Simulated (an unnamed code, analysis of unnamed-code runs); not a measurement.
## Li on a Zn site in ZnO: charge-transition level against experiment: cost of one run

unnamed code; plane-wave PAW DFT, HSE06; relaxation of all atoms of a defect supercell. The cell holds 32 atoms.

File relax1/input.yaml:

```yaml
relax:
  f_tol: 0.02
  max_steps: 80
  random_displacement: { amplitude: 0.1, seed: 102 }
crystal:
  lattice:
    - [6.55903995, 0.0, 0.0]
    - [-3.27951997, 5.68029522, 0.0]
    - [0.0, 0.0, 10.5865021]
  atoms:
    - { symbol: Zn, position: [0.166666667, 0.333333333, 0.249983552] }
    - { symbol: Zn, position: [0.333333333, 0.166666667, -1.6448e-05] }
[... 1 atom line left out ...]
    - { symbol: O, position: [0.166666667, 0.333333333, 0.439521448] }
    - { symbol: Zn, position: [0.166666667, 0.333333333, 0.749983552] }
    - { symbol: Zn, position: [0.333333333, 0.166666667, 0.499983552] }
[... 2 atom lines left out ...]
    - { symbol: Zn, position: [0.166666667, 0.833333333, 0.249983552] }
[... 2 atom lines left out ...]
    - { symbol: O, position: [0.166666667, 0.833333333, 0.439521448] }
    - { symbol: Zn, position: [0.166666667, 0.833333333, 0.749983552] }
    - { symbol: Li, position: [0.333333333, 0.666666667, 0.499983552] }
    - { symbol: O, position: [0.333333333, 0.666666667, 0.689521448] }
[... 9 atom lines left out ...]
    - { symbol: Zn, position: [0.666666667, 0.833333333, 0.249983552] }
[... 2 atom lines left out ...]
    - { symbol: O, position: [0.666666667, 0.833333333, 0.439521448] }
    - { symbol: Zn, position: [0.666666667, 0.833333333, 0.749983552] }
[... 2 atom lines left out ...]
    - { symbol: O, position: [0.666666667, 0.833333333, 0.939521448] }
  host:
    repeats: [2, 2, 2]
    atoms:
      - { symbol: Zn, position: [0.333333333, 0.666666667, 0.499967103] }
      - { symbol: Zn, position: [0.666666667, 0.333333333, -3.2897e-05] }
      - { symbol: O, position: [0.666666667, 0.333333333, 0.379042897] }
      - { symbol: O, position: [0.333333333, 0.666666667, 0.879042897] }
total_charge: -1
basis:
  ecutwfc: 420
  xc_grid: 2
hamiltonian:
  xc: hse06
kpoints:
  mp_grid: { grid: [1, 1, 1] }
scf:
  occupations: { method: fermi_dirac, width: 0.01 }
  max_iter: 120
output:
  forces: true
  charged_corrections:
    epsilon: [5.21, 5.21, 5.27]
    static_epsilon: [10.56, 10.56, 11.59]
    defect_position: [0.333333, 0.666667, 0.499984]
  eigenvalues: true
checkpoint:
  write: "../relax1.run"
  compress: false
  write_wavefunctions: true
  write_every: 100000
```

Run with:

```console
dft run input.yaml --threads 4 --pin off --max-ram 7536MiB --backend cpu --events-out ev --progress --plain --runs-dir out
```

For reference, a run of the same kind (32 atoms, 1 k-point, 172 bands, 7,607 plane waves and two spins; 254 SCF cycles) took 7.4 min and 1.3 GiB on the same hardware.

In doubt: the hybrid run may have settled on a false gap or state (in some of the runs), so the values of those runs are not to be relied on.

Q: Estimate wall time and peak memory on 4 threads of AMD EPYC 7R13 (Zen 3), shared host.

A cutoff of 420 eV is a sphere of radius 10.5 Å⁻¹, so a cell of 394 Å³ holds about V·G³/6π² = 7,708 plane waves. At two electrons a band, the 280 electrons need 140 bands, and 32 more are carried. The run has 1 k-point, 172 bands and 7,607 plane waves. Taking the work of a cycle as k-points × spins × bands × plane waves, that is 0.5 times the reference, or 3.7 min at the reference's 254 cycles. The run needed 93 SCF cycles over 6 ionic steps, which makes it about 82 s. One copy of the wavefunctions takes 0.019 GiB at 16 bytes a coefficient, against 0.039 GiB in the reference; grids, projectors and work arrays come on top. Measured: about 99 s, with a peak of 0.99 GiB. The estimate holds within 25 %.

[Logs are printed without paths, hosts, clocks, repeated set-up lines and the standing remarks that a program may print on its own settings, such as how far it seeks lower states.]

[Hosts, paths, dates, database ids (printed as entryN), source tags and the programs' standing remarks are cut or masked in the printed files.]

[For some hosts the program warned that the k-mesh of the response run may be too coarse for force constants and the static dielectric constant; such warnings are not shown here.]
